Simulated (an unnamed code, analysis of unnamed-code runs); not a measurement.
**Preparing Al2O3 (R-3c) as a host crystal**

Aim: the runs on the perfect crystal Al2O3 (R-3c) that a defect calculation needs first.

Program: the unnamed code. Level of theory: plane-wave PAW DFT, LDA; relaxation of the host's cell and atoms, in the first sound run; inputs show where later runs differ. Results are calculated unless marked as measured.

## 1. Set-up

The structure is trigonal, space group R-3c (No. 167). The conventional cell has a = 4.774 Å, b = 4.774 Å, c = 13.014 Å, α = 90.00°, β = 90.00°, γ = 120.00°. Nearest to Al lie 6 O at 1.86 to 1.97 Å. Nearest to O lie 4 Al at 1.86 to 1.97 Å. Farther neighbours and most contacts between anions are not listed.

## 2. Host cell relaxation

Cell and atoms are relaxed together, until forces and stress fall under their thresholds.

cell/input.yaml

```yaml
crystal:
  lattice:
    - [2.3869655, 1.3781152, 4.3378588]
    - [-2.3869655, 1.3781152, 4.3378588]
    - [0.0, -2.7562303, 4.3378588]
  atoms:
    - { symbol: Al, position: [0.8520623, 0.8520623, 0.8520623] }
    - { symbol: Al, position: [0.3520623, 0.3520623, 0.3520623] }
    - { symbol: Al, position: [0.6479377, 0.6479377, 0.6479377] }
    - { symbol: Al, position: [0.1479377, 0.1479377, 0.1479377] }
    - { symbol: O, position: [0.5558543, 0.9441457, 0.25] }
    - { symbol: O, position: [0.75, 0.4441457, 0.0558543] }
    - { symbol: O, position: [0.25, 0.5558543, 0.9441457] }
    - { symbol: O, position: [0.9441457, 0.25, 0.5558543] }
    - { symbol: O, position: [0.4441457, 0.0558543, 0.75] }
    - { symbol: O, position: [0.0558543, 0.75, 0.4441457] }
basis:
  ecutwfc: 420
  xc_grid: 2
hamiltonian:
  xc: lda
kpoints:
  mp_grid: { grid: [7, 7, 7] }
scf:
  occupations: { method: fixed }
  max_iter: 100
relax:
  f_tol: 0.005
  max_steps: 60
  cell: {}
output:
  forces: true
  stress: true
checkpoint:
  write: "../cell.run"
  compress: false
  write_wavefunctions: false
  write_every: 100000
```

Started as:

```
> dft run input.yaml --threads 4 --pin off --max-ram 14131MiB --backend cpu --events-out ev --progress --plain --runs-dir out
```

Numbers of over 12 decimals in the logs are rounded to 6 here.

Output:

```text
[... repeated set-up lines and file paths are left out, and long positions are rounded to six places ...]
Engine: dft, aarch64-unknown-linux-gnu
Pseudopotentials: kind: paw
Pseudopotential: Al, paw, valence charge 3, recommended cutoff 420 eV (normal), Al.paw
Pseudopotential: O, paw, valence charge 6, recommended cutoff 420 eV (normal), O.paw
Functional definition: SPW92
  exchange = slater_x
  correlation = pw_c
Crystal: 10 atoms, lattice volume = 85.617 Å³
Basis set: ecut = 420 eV, 1653 PW (Γ), exchange–correlation on 72×72×72 points (8 copies of the dense FFT grid, shifted against one another)
Bands: 34, of which v1, the nominal top of the filled ones, is band 24 counted from 1 (23 counted from 0)
Symmetry: 12 space group operations
Space group: R-3c (ITA 167), of the structure as read, at distance tolerance 4.4e-5 Å
k-points: 44 of 343
Non-local potential: Al, projectors of the file, l = 0: 2, l = 1: 2, l = 2: 1
Non-local potential: O, projectors of the file, l = 0: 2, l = 1: 2, l = 2: 1
PAW form: soft (Blöchl's): semilocal exchange-correlation on the pseudo side does not see the compensation charge
PAW frozen core: Al, regenerated for the run's functional, and the local potential with it (the file was generated under x = pbe(κ = 0.804, μ = 0.219515), c = pbe(β = 0.066725))
PAW frozen core: O, regenerated for the run's functional, and the local potential with it (the file was generated under x = pbe(κ = 0.804, μ = 0.219515), c = pbe(β = 0.066725))
PAW one-centre angular grid: Al, 110 points (default); XC on 64 Gauss nodes
PAW one-centre angular grid: O, 110 points (default); XC on 64 Gauss nodes
Initial density: superposition of atomic densities (neutral atoms: chi_scale 0, normalization atom), corrected by the library's trained network
Initial wavefunctions: pseudopotential atomic-orbital guess
Functional: x = slater, c = lda
SCF iter   1: F=—  HF=-5399.871930 eV  |F-HF|=—  |Δ(HF+E_count)|=         —  Δρ=1.72e-2  dr2=2.19e-1  ethr=1.77e-3  ⟨swp⟩=5.2  Hψ=6007  notcnv=0  defer=323
preconditioner: auto → Resta (q_TF=auto, 2.477 Å⁻¹)  ε∞=3.6  [insulator: Δε(μ)=5.933 eV  Ē_g=17.147 eV  n_scr=20 (ndim 8)  ℏωp=27.8 eV  f_vac=0.000  ε∞_Penn≈3.6]
SCF iter   2: F=—  HF=-5399.806094 eV  |F-HF|=—  |Δ(HF+E_count)|=   6.58e-2  Δρ=3.97e-3  dr2=5.30e-3  ethr=4.56e-4  ⟨swp⟩=2.7  Hψ=2792  notcnv=0  defer=348
SCF iter   3: F=—  HF=-5399.804573 eV  |F-HF|=—  |Δ(HF+E_count)|=   1.52e-3  Δρ=1.94e-3  dr2=1.67e-3  ethr=1.10e-5  ⟨swp⟩=2.1  Hψ=1542  notcnv=0  defer=308
automatic band count: iteration 3 solves 33 bands in place of 34: the levels show a gap, and the empty bands left out lie too high to hold charge; the band table lists the bands solved (type scf.n_extra_bands for more)
SCF iter   4: F=—  HF=-5399.803944 eV  |F-HF|=—  |Δ(HF+E_count)|=   6.29e-4  Δρ=1.29e-4  dr2=8.87e-6  ethr=3.48e-6  ⟨swp⟩=3.0  Hψ=2212  notcnv=0  defer=308
SCF iter   5: F=—  HF=-5399.803942 eV  |F-HF|=—  |Δ(HF+E_count)|=   1.65e-6  Δρ=1.68e-5  dr2=1.72e-7  ethr=1.85e-8  ⟨swp⟩=2.0  Hψ=2208  notcnv=0  defer=206
SCF iter   6: F=-5399.803942 eV  HF=-5399.803942 eV  |F-HF|=1.16e-9  |Δ(HF+E_count)|=   1.71e-9  Δρ=2.37e-6  dr2=4.79e-9  ethr=2.08e-10  ⟨swp⟩=4.0  Hψ=4519  notcnv=0
SCF 1 converged in 6 iterations: F = -5399.803942 eV  dr2 = 4.79e-9
  greatest PAW one-centre occupation: 0.853 electrons in one spin orbital (limit 2), on the O atom at site 9 (counted from 0), in its partial waves of l = 0
relax step   1: F+E_penalty+E_count = -5399.80394233 eV  Δ(F+E_penalty+E_count) = +0.000e0 eV  max|allowed force component| = 3.374e-2 eV/Å  Δτ_max = 0.0000 Å  P = -6.909 GPa  Ω = 85.617 Å³  (6 SCF iters, dr2 threshold 1.00e-7 eV, accepted)
[... the SCF cycles and remarks between the steps are left out from here to the last step ...]
relax step   2: F+E_penalty+E_count = -5399.84660437 eV  Δ(F+E_penalty+E_count) = -4.266e-2 eV  max|allowed force component| = 2.233e-2 eV/Å  Δτ_max = 0.0018 Å  P = -3.859 GPa  Ω = 84.575 Å³  energy of the carried Pulay correction = +7.699e-3 eV  (5 SCF iters, dr2 threshold 1.00e-6 eV, accepted)
relax step   3: F+E_penalty+E_count = -5399.87140088 eV  Δ(F+E_penalty+E_count) = -2.480e-2 eV  max|allowed force component| = 2.974e-2 eV/Å  Δτ_max = 0.0007 Å  P = +0.111 GPa  Ω = 83.300 Å³  energy of the carried Pulay correction = +1.726e-2 eV  (5 SCF iters, dr2 threshold 1.00e-6 eV, accepted)
relax step   4: F+E_penalty+E_count = -5399.87125291 eV  Δ(F+E_penalty+E_count) = +1.480e-4 eV  max|allowed force component| = 1.614e-2 eV/Å  Δτ_max = 0.0008 Å  P = -0.001 GPa  Ω = 83.331 Å³  energy of the carried Pulay correction = +1.702e-2 eV  (4 SCF iters, dr2 threshold 6.64e-8 eV, accepted)
relax step   5: F+E_penalty+E_count = -5399.87123184 eV  Δ(F+E_penalty+E_count) = +2.107e-5 eV  max|allowed force component| = 3.364e-3 eV/Å  Δτ_max = 0.0008 Å  P = -0.023 GPa  Ω = 83.337 Å³  energy of the carried Pulay correction = +1.697e-2 eV  (4 SCF iters, dr2 threshold 1.63e-8 eV, accepted)
relax step   6: F+E_penalty+E_count = -5399.85670314 eV  Δ(F+E_penalty+E_count) = +1.453e-2 eV  max|allowed force component| = 2.792e-3 eV/Å  Δτ_max = 0.0000 Å  P = -0.335 GPa  Ω = 83.337 Å³  stress off target by 3.37e-1 GPa  SCF on the basis re-selected at this cell (its energy is not comparable with the rows above)  (5 SCF iters)
relax step   7: F+E_penalty+E_count = -5399.85759064 eV  Δ(F+E_penalty+E_count) = -8.875e-4 eV  max|allowed force component| = 1.509e-4 eV/Å  Δτ_max = 0.0002 Å  P = -0.005 GPa  Ω = 83.234 Å³  energy of the carried Pulay correction = +7.762e-4 eV  (4 SCF iters, dr2 threshold 2.84e-7 eV, accepted)
iter 1 solved again at ethr=1.72e-8 eV; its pass at ethr=3.10e-3 eV (dr2=8.25e-6 eV) is discarded
SCF iter   1: F=—  HF=-5399.856792 eV  |F-HF|=—  |Δ(HF+E_count)|=         —  Δρ=1.68e-5  dr2=4.89e-8  ethr=1.72e-8  ⟨swp⟩=3.1  Hψ=9974  notcnv=0  defer=346
SCF iter   2: F=—  HF=-5399.856792 eV  |F-HF|=—  |Δ(HF+E_count)|=   1.84e-7  Δρ=7.75e-6  dr2=1.48e-8  ethr=1.02e-10  ⟨swp⟩=2.0  Hψ=2229  notcnv=0  defer=334
SCF iter   3: F=—  HF=-5399.856792 eV  |F-HF|=—  |Δ(HF+E_count)|=  1.95e-10  Δρ=2.61e-6  dr2=2.26e-9  ethr=3.09e-11  ⟨swp⟩=2.0  Hψ=2197  notcnv=0  defer=334
SCF iter   4: F=—  HF=-5399.856792 eV  |F-HF|=—  |Δ(HF+E_count)|=  1.31e-10  Δρ=4.03e-7  dr2=1.38e-10  ethr=4.71e-12  ⟨swp⟩=2.0  Hψ=2375  notcnv=0  defer=334
SCF iter   5: F=-5399.856792 eV  HF=-5399.856792 eV  |F-HF|=1.82e-12  |Δ(HF+E_count)|=  9.09e-12  Δρ=7.63e-8  dr2=3.35e-12  ethr=1.00e-12  ⟨swp⟩=4.0  Hψ=4549  notcnv=0
SCF 8 converged in 5 iterations: F = -5399.856792 eV  dr2 = 3.35e-12
relax step   8: F+E_penalty+E_count = -5399.85679245 eV  Δ(F+E_penalty+E_count) = +7.982e-4 eV  max|allowed force component| = 1.997e-4 eV/Å  Δτ_max = 0.0000 Å  P = -0.015 GPa  Ω = 83.234 Å³  stress off target by 1.71e-2 GPa  SCF on the basis re-selected at this cell (its energy is not comparable with the rows above)  (5 SCF iters)
basis re-selected at this cell: Δ(F+E_penalty+E_count) = +7.982e-4 eV, ΔP = -0.009 GPa vs the last step (what re-selecting the basis moved, of the pressure what is left beyond the Pulay correction that the steps carried, after the strain that the cell walked [...]
SCF converged after 5 iterations
Free energy (F): -5399.856792 eV
Harris-Foulkes:  -5399.856792 eV  (|F-HF|=1.82e-12)
Internal energy: -5399.856792 eV  (E = F + TS)
E sigma→0 (E₀):  -5399.856792 eV
Fermi energy:    7.667993 eV
--- Per-component energies (eV) ---
  E_band       = 62.483942
  E_kinetic    = 1180.606155
  E_local      = -1959.322001  (includes V_loc(G=0)·N_el)
  E_nonlocal   = 339.404218
  E_hartree    = 718.906389
  E_xc         = -605.221531
  E_vxc        = -693.435259  (∫ρ·V_xc dr)
  E_paw        = -2661.152975  (= ΣΔE_a)
  E_vpaw       = -242.597392  (= ΣTr[D̂ρ^β])
  E_aug_tail   = 0.015531  (compensation charges beyond the density's cutoff)
  E_ewald      = -2413.896974
  E_core_change = 0.804395  (= ΣΔE_core)
  E_smearing   = -0.000000  (= −TS)
  E_closure    = -0.000000  (closes the sum)
  Σ components = -5399.856792   (vs F -5399.856792, Δ=0.00e0)
--- Forces (eV/Å), atoms counted from 1 ---
  atom   1  Al     0.00000000     0.00000000     0.00019970
  atom   2  Al    -0.00000000     0.00000000     0.00019970
  atom   3  Al     0.00000000    -0.00000000    -0.00019970
  atom   4  Al    -0.00000000    -0.00000000    -0.00019970
  atom   5  O      0.00015834     0.00000000     0.00000000
  atom   6  O      0.00007917    -0.00013712     0.00000000
  atom   7  O     -0.00007917     0.00013712    -0.00000000
  atom   8  O     -0.00007917    -0.00013712     0.00000000
  atom   9  O     -0.00015834    -0.00000000    -0.00000000
  atom  10  O      0.00007917     0.00013712    -0.00000000
  max |Σ_I F_I| component: 1.33e-17 eV/Å
--- Stress (GPa, compression-positive) ---
       -0.017051       0.000000      -0.000000
        0.000000      -0.017051       0.000000
       -0.000000       0.000000      -0.009860
  P = ⅓ Tr σ = -0.0147 GPa (-0.147 kbar)
--- Relaxed structure (6 steps of the walk, 6 accepted, 2 SCFs on fresh bases) ---
  F+E_penalty+E_count = -5399.85679245 eV   max|allowed force component| = 1.997e-4 eV/Å   (the final SCF, on the basis selected at the relaxed cell)
  cell:  # Å, volume = 83.2337 Å³
    - [2.364622, 1.365215, 4.297196]
    - [-2.364622, 1.365215, 4.297196]
    - [0, -2.730431, 4.297196]
  atoms:
    - { symbol: Al, position: [0.852024, 0.852024, 0.852024] }
    - { symbol: Al, position: [0.352024, 0.352024, 0.352024] }
    - { symbol: Al, position: [0.647976, 0.647976, 0.647976] }
    - { symbol: Al, position: [0.147976, 0.147976, 0.147976] }
    - { symbol: O, position: [0.555859, 0.944141, 0.250000] }
    - { symbol: O, position: [0.75, 0.444141, 0.055859] }
    - { symbol: O, position: [0.25, 0.555859, 0.944141] }
    - { symbol: O, position: [0.944141, 0.250000, 0.555859] }
    - { symbol: O, position: [0.444141, 0.055859, 0.75] }
    - { symbol: O, position: [0.055859, 0.75, 0.444141] }
```

Wall time 13 s (4 threads of Arm Neoverse V1, shared host); peak memory 0.43 GiB; 46 s of CPU time.

Step by step:

```tsv
step	energy less that of the first step (eV)	largest force component (eV/Å)	pressure (GPa)	volume (Å³)
1	0.0000	0.0337	-6.91	85.62
2	-0.0427	0.0223	-3.86	84.58
3	-0.0675	0.0297	0.11	83.30
4	-0.0673	0.0161	0.00	83.33
5	-0.0673	0.0034	-0.02	83.34
6	-0.0528	0.0028	-0.33	83.34
7	-0.0536	0.0002	-0.01	83.23
8*	-0.0529	0.0002	-0.01	83.23
```

Relaxation steps marked * repeat the geometry before them on a plane-wave basis chosen anew for their cell, so energy and pressure can jump there. The log counts 2 steps on a newly chosen plane-wave basis, not all of them marked here; energy and pressure can jump at such steps.

Forces are held to the 12 operations that the run works with; a distortion that breaks them can't arise in this run.

```tsv
conventional cell, symmetrised	before	after	change
a (Å)	4.774	4.729	-0.9 %
b (Å)	4.774	4.729	-0.9 %
c (Å)	13.014	12.892	-0.9 %
volume (Å³/atom)	8.56	8.32	-2.8 %
```

This step gave:

```yaml
pressure: -0.01465 GPa
```

The relaxation ends with a largest force component of 2.0e-4 eV/Å and a pressure of -0.01 GPa.

## 3. Dielectric tensors of the host

The response to a uniform electric field gives the electronic dielectric tensor.

This step: plane-wave PAW DFPT, PBEsol; dielectric tensors, Born charges and zone-centre modes of the host (unnamed code).

eps/input.yaml

```yaml
crystal:
  lattice:
    - [2.364622499, 1.3652154529, 4.2971960888]
    - [-2.364622499, 1.3652154529, 4.2971960888]
    - [0.0, -2.7304308562, 4.2971961046]
  atoms:
    - { symbol: Al, position: [0.8520244506, 0.8520244506, 0.8520244506] }
    - { symbol: Al, position: [0.3520244506, 0.3520244506, 0.3520244506] }
    - { symbol: Al, position: [0.6479755494, 0.6479755494, 0.6479755494] }
    - { symbol: Al, position: [0.1479755494, 0.1479755494, 0.1479755494] }
    - { symbol: O, position: [0.555858898, 0.944141102, 0.25] }
    - { symbol: O, position: [0.75, 0.444141102, 0.055858898] }
    - { symbol: O, position: [0.25, 0.555858898, 0.944141102] }
    - { symbol: O, position: [0.944141102, 0.25, 0.555858898] }
    - { symbol: O, position: [0.444141102, 0.055858898, 0.75] }
    - { symbol: O, position: [0.055858898, 0.75, 0.444141102] }
basis:
  ecutwfc: 420
hamiltonian:
  xc: pbesol
kpoints:
  mp_grid: { grid: [6, 6, 6] }
scf:
  occupations: { method: fixed }
  max_iter: 100
phonons:
  method: dfpt
  dielectric: true
  rigid_motions: translations
```

Output:

```text
[...]
Crystal: 10 atoms, lattice volume = 83.234 Å³
Basis set: ecut = 420 eV, 1593 PW (Γ), exchange–correlation on 72×72×72 points (8 copies of the dense FFT grid, shifted against one another)
Bands: 34, of which v1, the nominal top of the filled ones, is band 24 counted from 1 (23 counted from 0)
Symmetry: 12 space group operations
k-points: 112 of 216 (irreducible under 1 space group operation, time reversal used)
[...]
SCF iter   1: F=—  HF=-5478.845876 eV  |F-HF|=—  |Δ(HF+E_count)|=         —  Δρ=1.63e-2  dr2=1.66e-1  ethr=1.77e-3  ⟨swp⟩=5.3  Hψ=15557  notcnv=0  defer=822
[...]
SCF iter   8: F=-5478.795230 eV  HF=-5478.795230 eV  |F-HF|=0.00e0  |Δ(HF+E_count)|=  8.64e-11  Δρ=8.79e-8  dr2=5.26e-12  ethr=1.00e-12  ⟨swp⟩=15.8  Hψ=26740  notcnv=0
SCF 1 converged in 8 iterations: F = -5478.795230 eV  dr2 = 5.26e-12
[...]
NSCF: frozen V_eff on 6 k-points
DFPT response loops at Γ: preconditioner auto → none (the input reference at scf.mixing.eps_inf says where Resta's filter doesn't serve); β = 0.50; Broyden in place of MSR1
SCF converged after 8 iterations
Free energy (F): -5478.795230 eV
[...]
Internal energy: -5478.795230 eV  (E = F + TS)
E sigma→0 (E₀):  -5478.795230 eV
Fermi energy:    7.912008 eV
[...]
--- Band table (eV; the first three rows and the last of 112) ---
[...]
[... further k-points left out ...]
--- Phonons (Γ-DFPT): 5 representative perturbations + reference, on 112 of 216 k-points (Σ response iterations 18) ---
  k mesh reduced under 1 symmetry operation, with k and −k counted as one. Each operation leaves every solved perturbation unchanged. A smaller set is not considered because the run solves the response to a homogeneous field
  ASR residual: 3.559e-5 → 0.000e0 eV/Å²; symmetrization residual: 3.743e-5 eV/Å²
  ASR residual per site (eV/Å²): 1.25e-5 1.25e-5 1.25e-5 1.25e-5 3.56e-5 3.56e-5 3.56e-5 3.56e-5 3.56e-5 3.56e-5
  Γ frequencies (cm⁻¹): 0.00 0.00 0.00 312.69 372.93 372.93 394.72 394.72 395.67 418.49 437.42 437.42 440.19 440.19 450.57 450.57 529.50 582.05 582.05 587.42 587.42 599.91 608.09 641.00 641.00 653.12 696.13 758.66 762.49 762.49
  ε∞ (high-frequency dielectric tensor):
        3.263376     0.000000     0.000000
        0.000000     3.263376    -0.000000
        0.000000    -0.000000     3.224329
  ε⁰ (static dielectric tensor: ions relaxed, cell fixed):
        9.131433     0.000000     0.000000
        0.000000     9.131433     0.000000
        0.000000     0.000000    11.022969
  ε⁰ − ε∞ (ionic part):
        5.868057     0.000000     0.000000
        0.000000     5.868057     0.000000
        0.000000     0.000000     7.798640
  softest optical mode at Γ: 312.69 cm⁻¹; the repairs (sum rule, projections) moved no ω² at Γ by more than (4.47 cm⁻¹)²
  Born effective charges Z* (e; rows j = field, columns β = displacement):
    site 0:
         2.96482    0.02785   -0.00000
        -0.02785    2.96482   -0.00000
         0.00000   -0.00000    2.93123
    site 1:
         2.96482   -0.02785    0.00000
         0.02785    2.96482   -0.00000
        -0.00000   -0.00000    2.93123
    site 2:
         2.96482   -0.02785    0.00000
         0.02785    2.96482   -0.00000
        -0.00000   -0.00000    2.93123
    site 3:
         2.96482    0.02785   -0.00000
        -0.02785    2.96482   -0.00000
         0.00000   -0.00000    2.93123
    site 4:
        -2.07677    0.00000   -0.00000
         0.00000   -1.87632    0.26424
        -0.00000    0.35495   -1.95415
    site 5:
        -1.92643    0.08680   -0.22884
         0.08680   -2.02666   -0.13212
        -0.30740   -0.17747   -1.95415
    site 6:
        -1.92643    0.08680   -0.22884
         0.08680   -2.02666   -0.13212
        -0.30740   -0.17747   -1.95415
    site 7:
        -1.92643   -0.08680    0.22884
        -0.08680   -2.02666   -0.13212
         0.30740   -0.17747   -1.95415
    site 8:
        -2.07677    0.00000   -0.00000
         0.00000   -1.87632    0.26424
         0.00000    0.35495   -1.95415
    site 9:
        -1.92643   -0.08680    0.22884
        -0.08680   -2.02666   -0.13212
         0.30740   -0.17747   -1.95415
  Z* charge neutrality: 6.662e-5 e pre-enforcement
  k-mesh period / interband length: 28.4 Å / 1.23 Å = 23.00 at k = (0.0000, 0.0000, 0.0000), direct gap 6.381 eV — 14 or more, which is no proof of convergence
  optical modes at Γ without the LO–TO term, one row a degenerate level:
      ω (cm⁻¹)  modes    IR ((D/Å)²/amu)
        312.69      1             0.0000
[...]
optical modes at Γ + LO–TO along q̂ = [1.0000, 0.0000, 0.0000]:
      ω (cm⁻¹)  modes    IR ((D/Å)²/amu)
[...]
optical modes at Γ + LO–TO along q̂ = [0.0000, 1.0000, 0.0000]:
      ω (cm⁻¹)  modes    IR ((D/Å)²/amu)
[...]
optical modes at Γ + LO–TO along q̂ = [0.0000, 0.0000, 1.0000]:
      ω (cm⁻¹)  modes    IR ((D/Å)²/amu)
[...]
450.57      2             0.0000
        499.64      1             2.4738
        529.50      1             0.0000
        582.05      2             0.0000
        587.42      2            80.0348
        608.09      1             0.0000
        641.00      2            10.2649
        653.12      1             0.0000
        696.13      1             0.0000
        758.66      1             0.0000
        762.49      2             0.0000
        878.41      1            61.0431
```

The job ended after 96 s (4 threads; peak memory 1.4 GiB; 6 min of CPU time).

In the SCF lines HF is the Harris–Foulkes energy and dr2 the Hartree energy of the density residual, in eV; the loop may stop once dr2 is under the threshold and the program's other checks hold. Hψ counts applications of the Hamiltonian.

Electronic dielectric tensor:

```
3.26 0.00 0.00
0.00 3.26 0.00
0.00 0.00 3.22
```

Static dielectric tensor:

```
 9.13  0.00  0.00
 0.00  9.13  0.00
 0.00  0.00 11.02
```

The principal values of the electronic dielectric tensor are 3.22, 3.26 and 3.26. The principal values of the static dielectric tensor are 9.13, 9.13 and 11.02.

(Part 1 of 3 ends here.)

[Logs are printed without paths, hosts, clocks, repeated set-up lines and the standing remarks that a program may print on its own settings, such as how far it seeks lower states.]

[Hosts, paths, dates, database ids (printed as entryN), source tags and the programs' standing remarks are cut or masked in the printed files.]

[Runs of the host that timed out are not shown.]

[For some hosts the program warned that the k-mesh of the response run may be too coarse for force constants and the static dielectric constant; such warnings are not always shown.]
